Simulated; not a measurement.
# GdCo2Ge2: which magnetic order is lowest

Does GdCo2Ge2 prefer parallel or opposed moments?

Program: an electronic-structure code. Level of theory: PBE with U = 6 eV on Gd f; plane-wave spin-polarised DFT, collinear, PAW, self-consistent single point; PAW set soft_1. Results are calculated unless marked as measured.

**1. The structure**

The structure is tetragonal, space group I4/mmm (No. 139). The conventional cell has a = 3.990 Å, b = 3.990 Å, c = 10.100 Å, α = 90.00°, β = 90.00°, γ = 90.00°. Gd has 8 Ge at 3.11 Å and 8 Co at 3.22 Å nearest. Nearest to Co lie 4 Ge at 2.33 Å and 4 Co at 2.82 Å and 4 Gd at 3.22 Å. Ge has 4 Co at 2.33 Å and 1 Ge at 2.62 Å and 4 Gd at 3.11 Å nearest. Farther neighbours are not listed.

**2. Start 1: ferro +++**

The first start has every moment pointing the same way.

Contents of input.yaml:

```yaml
crystal:
  lattice:
    - [-1.995, 1.995, 5.05]
    - [1.995, -1.995, 5.05]
    - [1.995, 1.995, -5.05]
  atoms:
    - { symbol: Gd, position: [0.0, 0.0, 0.0], spin: 7.0 }
    - { symbol: Co, position: [0.25, 0.75, 0.5], spin: 2.0 }
    - { symbol: Co, position: [0.75, 0.25, 0.5], spin: 2.0 }
    - { symbol: Ge, position: [0.37005277, 0.37005277, 0.0] }
    - { symbol: Ge, position: [0.62994723, 0.62994723, 0.0] }
magnetization:
  spin_polarized: true
kpoints:
  mp_grid: { grid: [12, 12, 12] }
hamiltonian:
  xc: pbe
  hubbard:
    sites: [{ species: Gd, l: f, u_eff: 6.0 }]
    projectors: ortho-atomic
  pseudopotentials: { kind: paw, paw: { folder: soft_1 } }
scf:
  occupations: { method: fermi_dirac, width: 0.05 }
  lower_state_search: "off"
checkpoint:
  write: ground.run
  compress: false
  write_wavefunctions: false
  write_every: 100000
```

On the command line:

```console
dft run input.yaml --threads 4 --pin off --max-ram 8192MiB --backend cpu --events-out ev --progress --plain --runs-dir out
```

Numbers of over 12 decimals in the logs are rounded to 6 here.

The log of the run:

```text
basis.fft_grid_basis auto: the FFT boxes are laid along the combinations [[1, 0, 1], [0, 1, 1], [0, 0, 1]] of the cell's own vectors, 3.990, 3.990 and 5.785 Å long. The dense box has 27×27×40 points. Along the cell's own vectors, as sized, it would have 40×40×40, 2.19 times as many. Of the 16 symmetry operations that the crystal satisfies within crystal.symmetry.tolerance (time reversal apart; of a slab, those that k [...]
Engine: dft, x86_64-unknown-linux-gnu
Pseudopotentials: kind: paw
Pseudopotential: Gd, paw, valence charge 18, recommended cutoff 420 eV (normal), soft_1/Gd.paw
Pseudopotential: Co, paw, valence charge 17, recommended cutoff 420 eV (normal), soft_1/Co.paw
Pseudopotential: Ge, paw, valence charge 14, recommended cutoff 420 eV (normal), soft_1/Ge.paw
Functional definition: PBE
  parameter kappa = 0.804
  parameter beta = 0.066725
  exchange = pbe_x(kappa = kappa, mu = beta*pi^2/3)
  correlation = pbe_c(beta = beta)
Crystal: 5 atoms, lattice volume = 80.397 Å³
Basis set: ecut = 420 eV, 1589 PW (Γ), FFT grids on a1+a3, a2+a3, a3
Bands: 55, of which v1, the nominal top of the filled ones, is band 40 counted from 1 (39 counted from 0)
Symmetry: 16 space group operations
Space group: I4/mmm (ITA 139), of the structure as read, at distance tolerance 4.3e-5 Å
Magnetic group: BNS 139.531 (UNI 1191), of the structure as read, at distance tolerance 4.3e-5 Å
k-points: 163 of 1728
Non-local potential: Gd, projectors of the file, l = 0: 3, l = 1: 2, l = 2: 2, l = 3: 3
Non-local potential: Co, projectors of the file, l = 0: 3, l = 1: 2, l = 2: 3, l = 3: 1
Non-local potential: Ge, projectors of the file, l = 0: 2, l = 1: 2, l = 2: 3, l = 3: 1
PAW form: soft (Blöchl's): semilocal exchange-correlation on the pseudo side does not see the compensation charge
PAW one-centre angular grid: Gd, 590 points (default); XC on 64 Gauss nodes
PAW one-centre angular grid: Co, 590 points (default); XC on 64 Gauss nodes
PAW one-centre angular grid: Ge, 590 points (default); XC on 64 Gauss nodes
Initial density: superposition of atomic densities (chi_scale 0.1, normalization cell, long waves kept (reshape's long-wave potential 0.00 eV rms))
Starting moments: Σ|m| = 11 μB on 3 of 5 sites
Initial wavefunctions: pseudopotential atomic-orbital guess
Functional: x = pbe(κ = 0.804, μ = 0.219515), c = pbe(β = 0.066725)
iter 1 solved again at ethr=1.71e-3 eV; its pass at ethr=3.10e-3 eV (dr2=1.37e0 eV) is discarded
SCF iter   1: F=—  HF=-28174.183795 eV  |F-HF|=—  |Δ(HF+E_count)|=         —  Δρ=1.90e-1 (↑1.58e-1 ↓1.90e-1)  dr2=1.37e0  dr2_m=2.20e1  M=9.820 μB ∫|m|=10.120 μB  β_m=0.30  ethr=1.71e-3  ⟨swp⟩=1.1  Hψ=80316  notcnv=0
preconditioner: auto → Kerker (q_TF=auto, 2.726 Å⁻¹)  [metal: Δε(μ)=0.000 eV  Ē_g=15.404 eV  σ=0.050 eV  W_gap=0.00  n_scr=32 (ndim 8)  ℏωp=32.6 eV  f_vac=0.000  D(μ)=4.67/eV (n_scr^D=36)]
spin=Collinear: Kerker preconditioning applied to the charge; magnetization (m = ρ↑ − ρ↓) channel mixes plain (no charge-response kernel on spin).
SCF iter   2: F=—  HF=-28175.693370 eV  |F-HF|=—  |Δ(HF+E_count)|=    1.51e0  Δρ=1.44e-1 (↑1.16e-1 ↓1.44e-1)  dr2=1.62e0  dr2_m=1.23e1  M=9.346 μB ∫|m|=9.661 μB  β_m=0.30  ethr=1.71e-3  ⟨swp⟩=2.5  Hψ=28157  notcnv=0
SCF iter   3: F=—  HF=-28176.624310 eV  |F-HF|=—  |Δ(HF+E_count)|=   9.31e-1  Δρ=1.01e-1 (↑8.74e-2 ↓1.01e-1)  dr2=5.02e-1  dr2_m=6.44e0  M=9.180 μB ∫|m|=9.521 μB  β_m=0.30  ethr=1.71e-3  ⟨swp⟩=2.0  Hψ=26926  notcnv=0  defer=1442
SCF iter   4: F=—  HF=-28177.079657 eV  |F-HF|=—  |Δ(HF+E_count)|=   4.55e-1  Δρ=7.28e-2 (↑6.96e-2 ↓7.28e-2)  dr2=1.11e-1  dr2_m=3.73e0  M=8.973 μB ∫|m|=9.323 μB  β_m=0.30  ethr=6.28e-4  ⟨swp⟩=3.1  Hψ=30452  notcnv=0  defer=1571
SCF iter   5: F=—  HF=-28177.304814 eV  |F-HF|=—  |Δ(HF+E_count)|=   2.25e-1  Δρ=5.45e-2 (↑5.45e-2 ↓5.24e-2)  dr2=1.75e-2  dr2_m=2.10e0  M=8.817 μB ∫|m|=9.173 μB  β_m=0.30  ethr=1.39e-4  ⟨swp⟩=2.8  Hψ=31611  notcnv=0  defer=1576
SCF iter   6: F=—  HF=-28177.478131 eV  |F-HF|=—  |Δ(HF+E_count)|=   1.73e-1  Δρ=4.27e-2 (↑4.27e-2 ↓3.72e-2)  dr2=5.56e-2  dr2_m=1.16e0  M=8.694 μB ∫|m|=9.055 μB  β_m=0.30  ethr=2.18e-5  ⟨swp⟩=2.5  Hψ=34103  notcnv=0  defer=1576
SCF iter   7: F=—  HF=-28177.557006 eV  |F-HF|=—  |Δ(HF+E_count)|=   7.89e-2  Δρ=3.29e-2 (↑3.29e-2 ↓3.04e-2)  dr2=6.52e-3  dr2_m=7.36e-1  M=8.541 μB ∫|m|=8.895 μB  β_m=0.30  ethr=2.18e-5  ⟨swp⟩=2.0  Hψ=31723  notcnv=0  defer=1578
SCF iter   8: F=—  HF=-28177.608071 eV  |F-HF|=—  |Δ(HF+E_count)|=   5.11e-2  Δρ=2.59e-2 (↑2.59e-2 ↓2.50e-2)  dr2=1.40e-3  dr2_m=4.77e-1  M=8.420 μB ∫|m|=8.763 μB  β_m=0.30  ethr=8.14e-6  ⟨swp⟩=2.9  Hψ=30529  notcnv=0  defer=1494
SCF iter   9: F=—  HF=-28177.642185 eV  |F-HF|=—  |Δ(HF+E_count)|=   3.41e-2  Δρ=2.23e-2 (↑1.95e-2 ↓2.23e-2)  dr2=7.06e-3  dr2_m=3.22e-1  M=8.319 μB ∫|m|=8.646 μB  β_m=0.30  ethr=1.75e-6  ⟨swp⟩=2.4  Hψ=33260  notcnv=0  defer=1441
[...]
spin-set hold released at iteration 10 (site moments contracting): the magnetisation degrees of freedom join the quasi-Newton model from the next iteration; the mixer history was flushed
[...]
SCF iter  16: F=—  HF=-28177.749623 eV  |F-HF|=—  |Δ(HF+E_count)|=   4.34e-4  Δρ=7.31e-4 (↑2.40e-4 ↓7.31e-4)  dr2=2.54e-4  dr2_m=1.33e-4  M=7.377 μB ∫|m|=7.489 μB  β_m=0.87  ethr=5.80e-7  ⟨swp⟩=2.0  Hψ=28705  notcnv=0  defer=1383
SCF iter  17: F=—  HF=-28177.749992 eV  |F-HF|=—  |Δ(HF+E_count)|=   3.69e-4  Δρ=4.76e-4 (↑4.76e-4 ↓9.22e-5)  dr2=1.47e-4  dr2_m=4.05e-5  M=7.333 μB ∫|m|=7.440 μB  β_m=0.93  ethr=3.17e-7  ⟨swp⟩=2.1  Hψ=29642  notcnv=0  defer=1383
SCF iter  18: F=—  HF=-28177.750037 eV  |F-HF|=—  |Δ(HF+E_count)|=   4.45e-5  Δρ=2.74e-4 (↑2.74e-4 ↓1.49e-4)  dr2=7.31e-5  dr2_m=1.28e-5  M=7.319 μB ∫|m|=7.423 μB  β_m=0.94  ethr=1.84e-7  ⟨swp⟩=2.3  Hψ=28110  notcnv=0  defer=1382
SCF iter  19: F=—  HF=-28177.750062 eV  |F-HF|=—  |Δ(HF+E_count)|=   2.51e-5  Δρ=6.24e-5 (↑6.24e-5 ↓5.94e-5)  dr2=1.96e-6  dr2_m=2.52e-6  M=7.305 μB ∫|m|=7.408 μB  β_m=0.97  ethr=9.14e-8  ⟨swp⟩=2.0  Hψ=19995  notcnv=0  defer=1382
SCF iter  20: F=—  HF=-28177.750073 eV  |F-HF|=—  |Δ(HF+E_count)|=   1.11e-5  Δρ=1.22e-4 (↑1.04e-4 ↓1.22e-4)  dr2=3.78e-5  dr2_m=1.18e-7  M=7.295 μB ∫|m|=7.397 μB  β_m=0.97  ethr=2.45e-9  ⟨swp⟩=2.5  Hψ=30570  notcnv=0  defer=1382
SCF iter  21: F=—  HF=-28177.750071 eV  |F-HF|=—  |Δ(HF+E_count)|=   2.16e-6  Δρ=2.86e-5 (↑2.86e-5 ↓2.51e-5)  dr2=2.30e-6  dr2_m=2.76e-8  M=7.292 μB ∫|m|=7.394 μB  β_m=0.83  ethr=2.45e-9  ⟨swp⟩=2.0  Hψ=28379  notcnv=0  defer=1382
SCF iter  22: F=—  HF=-28177.750071 eV  |F-HF|=—  |Δ(HF+E_count)|=   7.43e-8  Δρ=1.74e-5 (↑1.50e-5 ↓1.74e-5)  dr2=6.22e-7  dr2_m=3.36e-9  M=7.290 μB ∫|m|=7.391 μB  β_m=0.69  ethr=2.45e-9  ⟨swp⟩=2.0  Hψ=26352  notcnv=0  defer=1382
iter 23 met the thresholds in force, and the SCF goes on: an eigenvalue changes by 1.34 meV, over its tolerance of 0.50 meV (output.eigenvalues, Limitations)
SCF iter  23: F=-28177.750071 eV  HF=-28177.750071 eV  |F-HF|=8.88e-8  |Δ(HF+E_count)|=   7.51e-8  Δρ=6.62e-6 (↑5.38e-6 ↓6.62e-6)  dr2=9.45e-8  dr2_m=7.93e-10  M=7.290 μB ∫|m|=7.392 μB  β_m=0.70  ethr=1.25e-10  ⟨swp⟩=2.0  Hψ=45385  notcnv=0
SCF iter  24: F=-28177.750071 eV  HF=-28177.750071 eV  |F-HF|=8.45e-9  |Δ(HF+E_count)|=   6.02e-9  Δρ=1.97e-6 (↑1.97e-6 ↓1.92e-6)  dr2=9.84e-9  dr2_m=1.05e-10  M=7.290 μB ∫|m|=7.392 μB  ethr=1.18e-10  ⟨swp⟩=1.0  Hψ=36964  notcnv=0
SCF 1 converged in 24 iterations: F = -28177.750071 eV  dr2 = 9.84e-9
  greatest PAW one-centre occupation: 1.000 electrons in one spin orbital (limit 2), on the Co atom at site 2 (counted from 0), in its partial waves of l = 1
SCF converged after 24 iterations
an eigenvalue changed by more than its tolerance at an iteration that met the thresholds in force, so the SCF went on 1 time: the last check found none over its tolerance
Magnetization: 7.2904 μB (43.6452 up, 36.3548 down)
Absolute magnetization: 7.3912 μB (∫|ρ↑−ρ↓|, with the PAW one-centre terms)
Spin contamination: 0.0334 ħ² per cell (⟨S²⟩ above its minimum at these occupations)
Per-site moments (μB) at R_I (Å): [(7.094022, 1.283572), (0.044039, 0.963014), (0.044039, 0.963014), (-0.010010, 0.963014), (-0.010010, 0.963014)]
Free energy (F): -28177.750071 eV
Harris-Foulkes:  -28177.750071 eV  (|F-HF|=8.45e-9)
Internal energy: -28177.719097 eV  (E = F + TS)
E sigma→0 (E₀):  -28177.734584 eV
Entropy (-TS):   -0.030974 eV (-6.195 meV/atom)
Fermi energy:    15.336960 eV
--- Per-component energies (eV) ---
  E_band       = -698.331234
  E_kinetic    = 1136.557088
  E_local      = -12193.718792  (includes V_loc(G=0)·N_el)
  E_nonlocal   = 1759.112594
  E_hartree    = 5570.603561
  E_xc         = -547.562643
  E_vxc        = -589.622259  (∫ρ·V_xc dr)
  E_hubbard    = 0.114145  (on-site DFT+U / exact-exchange correction)
  E_vhub       = -20.844055  (the Hubbard potential's part of the band-sum identity)
  E_paw        = -13686.115046  (= ΣΔE_a)
  E_vpaw       = -1931.032920  (= ΣTr[D̂ρ^β])
  E_aug_tail   = -0.000012  (compensation charges beyond the density's cutoff)
  E_ewald      = -10216.709993
  E_smearing   = -0.030974  (= −TS)
  E_closure    = -0.000000  (closes the sum)
  Σ components = -28177.750071   (vs F -28177.750071, Δ=0.00e0)
Occupation matrices written to <dir>
```

Wall time 38 s (4 threads of Intel Xeon Platinum 8488C (Sapphire Rapids), shared host); peak memory 1.4 GiB.

Site moment by atom:

| atom | site moment (μB) |
| --- | --- |
| Gd1 | 7.09 |
| Co2 | 0.04 |
| Co3 | 0.04 |
| Ge4 | -0.01 |
| Ge5 | -0.01 |

The run ends ferromagnetic, with moments up to 7.09 μB; some typed moments fell under 0.15 μB.

**3. Start 2: antiferro q=(1/2,1/2,1/2) +−+−−+**

Wavevectors q are in fractions of the reciprocal vectors of the first cell as typed.

Opposed moments come next; the k mesh has the same density, so that energies compare.

This order needs a doubled cell of 10 atoms.

input.yaml, the sections that differ from step 2:

```yaml
crystal:
  lattice:
    - [-3.99, 3.99, 10.1]
    - [0.0, 0.0, 10.1]
    - [0.0, 3.99, 0.0]
  atoms:
    - { symbol: Gd, position: [0.0, 0.0, 0.0], spin: 7.0 }
    - { symbol: Gd, position: [0.5, 0.0, 0.0], spin: -7.0 }
    - { symbol: Co, position: [0.5, 0.75, 0.5], spin: 2.0 }
    - { symbol: Co, position: [0.0, 0.75, 0.5], spin: -2.0 }
    - { symbol: Co, position: [0.0, 0.25, 0.5], spin: -2.0 }
    - { symbol: Co, position: [0.5, 0.25, 0.5], spin: 2.0 }
    - { symbol: Ge, position: [0.0, 0.37005277, 0.0] }
    - { symbol: Ge, position: [0.5, 0.37005277, 0.0] }
    - { symbol: Ge, position: [0.0, 0.62994723, 0.0] }
    - { symbol: Ge, position: [0.5, 0.62994723, 0.0] }
kpoints:
  mp_grid: { grid: [6, 12, 12] }
# magnetization, hamiltonian, scf, checkpoint: as in step 2
```

The log of the run:

```text
[...]
Crystal: 10 atoms, lattice volume = 160.793 Å³
Basis set: ecut = 420 eV, 3145 PW (Γ)
Bands: 110, of which v1, the nominal top of the filled ones, is band 80 counted from 1 (79 counted from 0)
Symmetry: 8 space group operations
[...]
k-points: 172 of 864
[...]
Starting moments: Σ|m| = 22 μB on 6 of 10 sites
Starting magnetic order: antiferromagnet; a translation exchanges its spin sublattices: spin-degenerate at every k-point
[...]
SCF iter  21: F=-56355.520214 eV  HF=-56355.520214 eV  |F-HF|=2.95e-9  |Δ(HF+E_count)|=   6.35e-9  Δρ=1.14e-6 (↑1.14e-6 ↓1.14e-6)  dr2=9.19e-9  dr2_m=5.32e-10  M=0.000 μB ∫|m|=14.817 μB  ethr=5.00e-11  ⟨swp⟩=1.2  Hψ=37230  notcnv=0
SCF 1 converged in 21 iterations: F = -56355.520214 eV  dr2 = 9.19e-9
[...]
SCF converged after 21 iterations
[...]
Magnetization: 0.0000 μB (80.0000 up, 80.0000 down)
Absolute magnetization: 14.9376 μB (∫|ρ↑−ρ↓|, with the PAW one-centre terms)
[...]
Per-site moments (μB) at R_I (Å): [(7.118184, 1.283572), (-7.118184, 1.283572), (-3.28457383125787e-5, 0.963014), (3.284573831246403e-5, 0.963014), (3.284573831260803e-5, 0.963014), (-3.2845738312526616e-5, 0.963014), (0.00739128, 0.963014), (-0.00739128, 0.963014), (0.00739128, 0.963014), (-0.00739128, 0.963014)]
Free energy (F): -56355.520214 eV
[...]
Internal energy: -56355.464565 eV  (E = F + TS)
E sigma→0 (E₀):  -56355.492390 eV
Entropy (-TS):   -0.055649 eV (-5.565 meV/atom)
Fermi energy:    15.327862 eV
[...]
Occupation matrices written to <dir>
```

Run time: 86 s. Hardware: 4 threads; peak memory 4.3 GiB.

Site moment by atom:

| atom | site moment (μB) |
| --- | --- |
| Gd1 | 7.12 |
| Gd2 | -7.12 |
| Co3 | 0.00 |
| Co4 | 0.00 |
| Co5 | 0.00 |
| Co6 | 0.00 |
| Ge7 | 0.01 |
| Ge8 | -0.01 |
| Ge9 | 0.01 |
| Ge10 | -0.01 |

The run ends antiferromagnetic, with moments up to 7.12 μB; some typed moments fell under 0.15 μB, 2.01 meV an atom below the first run in free energy.

**4. Start 3: antiferro q=(0,1/2,0) +−−++−**

The density is converged from the given moments; the state reached depends on that start.

This order needs a doubled cell of 10 atoms.

This run holds the same structure in another cell (a 11.569 → 5.785 Å, b 10.100 → 11.569 Å, c 3.990 → 5.785 Å, α 90.0 → 139.7°, β 69.8 → 139.7°, γ 29.2 → 58.4°).

input.yaml, the sections that differ from step 3:

```yaml
crystal:
  lattice:
    - [-1.995, 1.995, 5.05]
    - [3.99, -3.99, 10.1]
    - [1.995, 1.995, -5.05]
  atoms:
    - { symbol: Gd, position: [0.0, 0.0, 0.0], spin: 7.0 }
    - { symbol: Gd, position: [0.0, 0.5, 0.0], spin: -7.0 }
    - { symbol: Co, position: [0.25, 0.375, 0.5], spin: -2.0 }
    - { symbol: Co, position: [0.25, 0.875, 0.5], spin: 2.0 }
    - { symbol: Co, position: [0.75, 0.125, 0.5], spin: 2.0 }
    - { symbol: Co, position: [0.75, 0.625, 0.5], spin: -2.0 }
    - { symbol: Ge, position: [0.37005277, 0.185026385, 0.0] }
    - { symbol: Ge, position: [0.37005277, 0.685026385, 0.0] }
    - { symbol: Ge, position: [0.62994723, 0.314973615, 0.0] }
    - { symbol: Ge, position: [0.62994723, 0.814973615, 0.0] }
kpoints:
  mp_grid: { grid: [12, 6, 12] }
# magnetization, hamiltonian, scf, checkpoint: as in step 3
```

The log of the run:

```text
[...]
Crystal: 10 atoms, lattice volume = 160.793 Å³
Basis set: ecut = 420 eV, 3151 PW (Γ), FFT grids on a1+a3, a2+2a3, a3
Bands: 110, of which v1, the nominal top of the filled ones, is band 80 counted from 1 (79 counted from 0)
Symmetry: 4 space group operations
[...]
k-points: 242 of 864
[...]
Starting moments: Σ|m| = 22 μB on 6 of 10 sites
[...]
Free energy (F): -56355.501437 eV
[...]
Internal energy: -56355.442683 eV  (E = F + TS)
E sigma→0 (E₀):  -56355.472060 eV
Entropy (-TS):   -0.058754 eV (-5.875 meV/atom)
Fermi energy:    15.341614 eV
[...]
Occupation matrices written to <dir>
[key lines of the parts left out:]
SCF converged after 21 iterations
Magnetization: 0.0000 μB (80.0000 up, 80.0000 down)
```

It took 2 min on 4 threads; peak memory 5.6 GiB.

Site moment by atom:

| atom | site moment (μB) |
| --- | --- |
| Gd1 | 7.09 |
| Gd2 | -7.09 |
| Co3 | 0.04 |
| Co4 | -0.04 |
| Co5 | -0.04 |
| Co6 | 0.04 |
| Ge7 | 0.00 |
| Ge8 | 0.00 |
| Ge9 | 0.00 |
| Ge10 | 0.00 |

The run ends antiferromagnetic, with moments up to 7.09 μB; some typed moments fell under 0.15 μB, 0.130 meV an atom below the first run in free energy.

**5. Order 4, typed as antiferro q=(0,1/2,0) +−+−+−**

A self-consistent run from these starting moments shows which magnetic state they lead to.

This order needs a doubled cell of 10 atoms.

Edit input.yaml of step 4 so:

```diff
@@ -8,4 +8,4 @@
     - { symbol: Gd, position: [0.0, 0.5, 0.0], spin: -7.0 }
-    - { symbol: Co, position: [0.25, 0.375, 0.5], spin: -2.0 }
-    - { symbol: Co, position: [0.25, 0.875, 0.5], spin: 2.0 }
+    - { symbol: Co, position: [0.25, 0.375, 0.5], spin: 2.0 }
+    - { symbol: Co, position: [0.25, 0.875, 0.5], spin: -2.0 }
     - { symbol: Co, position: [0.75, 0.125, 0.5], spin: 2.0 }
```

The log of the run:

```text
[...]
Crystal: 10 atoms, lattice volume = 160.793 Å³
Basis set: ecut = 420 eV, 3151 PW (Γ), FFT grids on a1+a3, a2+2a3, a3
Bands: 110, of which v1, the nominal top of the filled ones, is band 80 counted from 1 (79 counted from 0)
Symmetry: 2 space group operations
[...]
k-points: 242 of 864 (time reversal used)
[...]
Free energy (F): -56355.501437 eV
[...]
Internal energy: -56355.442682 eV  (E = F + TS)
E sigma→0 (E₀):  -56355.472060 eV
Entropy (-TS):   -0.058755 eV (-5.875 meV/atom)
Fermi energy:    15.341611 eV
[...]
Occupation matrices written to <dir>
[key lines of the parts left out:]
SCF converged after 31 iterations
Magnetization: 0.0000 μB (80.0000 up, 80.0000 down)
```

Run time: 4.1 min. Hardware: 4 threads; peak memory 5.5 GiB.

The run ends antiferromagnetic, with moments up to 7.09 μB; some typed moments fell under 0.15 μB, 0.130 meV an atom below the first run in free energy.

(Part 1 of 2 ends here.)

[Logs and program files are shortened in this print: banners, set-up blocks, solver, clock and traceback lines can be left out without a mark of their own.]

[Logs are printed without paths, hosts, clocks, repeated set-up lines and the standing remarks that a program may print on its own settings, such as how far it seeks lower states.]

[Hosts, paths, dates, database ids (printed as entryN), source tags and the programs' standing remarks are cut or masked in the printed files.]

[Where a cell is said to come from a database of computed structures, the database is the Materials Project.]
